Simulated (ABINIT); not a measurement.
### Nb (Im-3m): from the cell to the phonon bands

Symmetry: Im-3m, No. 229, cubic system. The conventional cell has a = 3.273 Å, b = 3.273 Å, c = 3.273 Å, α = 90.00°, β = 90.00°, γ = 90.00°. Nearest to Nb lie 8 Nb at 2.83 Å.

```
method                                                             : DFT PBEsol, scalar-relativistic, plane waves, PseudoDojo norm-conserving pseudopotentials
program                                                            : ABINIT 10.8.3
settings of one run                                                : cutoff 37 Ha, 12×12×12 k-mesh, nonlocal form Legendre, Gaussian occupations, smearing width 0.01 Ha, tolvrs 1.00e-10, 4×4×4 q-mesh
notes                                                              : The database entry behind the starting cell differs from later determinations by our own check (about 0.8 % long, hydrogen-cycled sample). The program’s warnings: ASR/=0 not allowed with q/=0 => ASR reset to 0 locally 
. The imaginary part of the path lies between the solved wavevectors, so it may come from the interpolation. These are harmonic frequencies at zero temperature: anharmonic shifts and linewidths and thermal expansion are left out. In a metal the frequencies hang on the k mesh and the smearing, most of all near Kohn anomalies. Electron-phonon sums were run after this but are not shown: the interpolated spectrum has imaginary branches.
space group after relaxation                                       : Im-3m
volume per atom                                                    : 17.5 Å³
q mesh                                                             : 4×4×4
lowest mode on the q mesh (acoustic ones at the zone centre apart) : 76.3 cm⁻¹
imaginary modes on the q mesh                                      : none
```

Nb (Im-3m) is dynamically stable on the 4×4×4 mesh; its spectrum reaches 228 cm⁻¹. The base run prints -0.59 GPa, mostly the error of a finite basis; the relaxation, with a smoothed and higher cutoff, had brought the cell to rest.

Measured cost of this study's runs, whether or not they are used above (ABINIT, PBEsol, Nb, 1 atom), on shared hosts:

| run | k-mesh | cutoff | q-mesh | hardware | wall time |
| --- | --- | --- | --- | --- | --- |
| single point | 8×8×8 | 37 Ha | – | 4 MPI ranks of Intel Xeon 6975P-C (Granite Rapids) | 4.4 s |
| relax cell and atoms | 12×12×12 | 46 Ha | – | 4 MPI ranks of Intel Xeon 6975P-C (Granite Rapids) | 53 s |
| single point | 12×12×12 | 37 Ha | – | 4 MPI ranks of Intel Xeon 6975P-C (Granite Rapids) | 8.7 s |
| zone-centre linear response | 12×12×12 | 37 Ha | – | 4 MPI ranks of Intel Xeon 6975P-C (Granite Rapids) | 17 s |
| phonons by linear response | 12×12×12 | 37 Ha | 4×4×4 | 4 MPI ranks of Intel Xeon 6975P-C (Granite Rapids) | 23 min |
| phonon dispersion | 12×12×12 | 37 Ha | 4×4×4 | 1 thread of Intel Xeon 6975P-C (Granite Rapids) | 0.73 s |
| phonon density of states | 12×12×12 | 37 Ha | 4×4×4 | 1 thread of Intel Xeon 6975P-C (Granite Rapids) | 0.86 s |

Each time is that of one step. Some steps read the files of earlier runs, which need not all be listed here.

[Host names and launcher messages were left out of these logs when they were recorded.]

[Logs are printed without paths, hosts, clocks, repeated set-up lines and the standing remarks that a program may print on its own settings, such as how far it seeks lower states.]

[Hosts, paths, dates, database ids (printed as entryN), source tags and the programs' standing remarks are cut or masked in the printed files.]
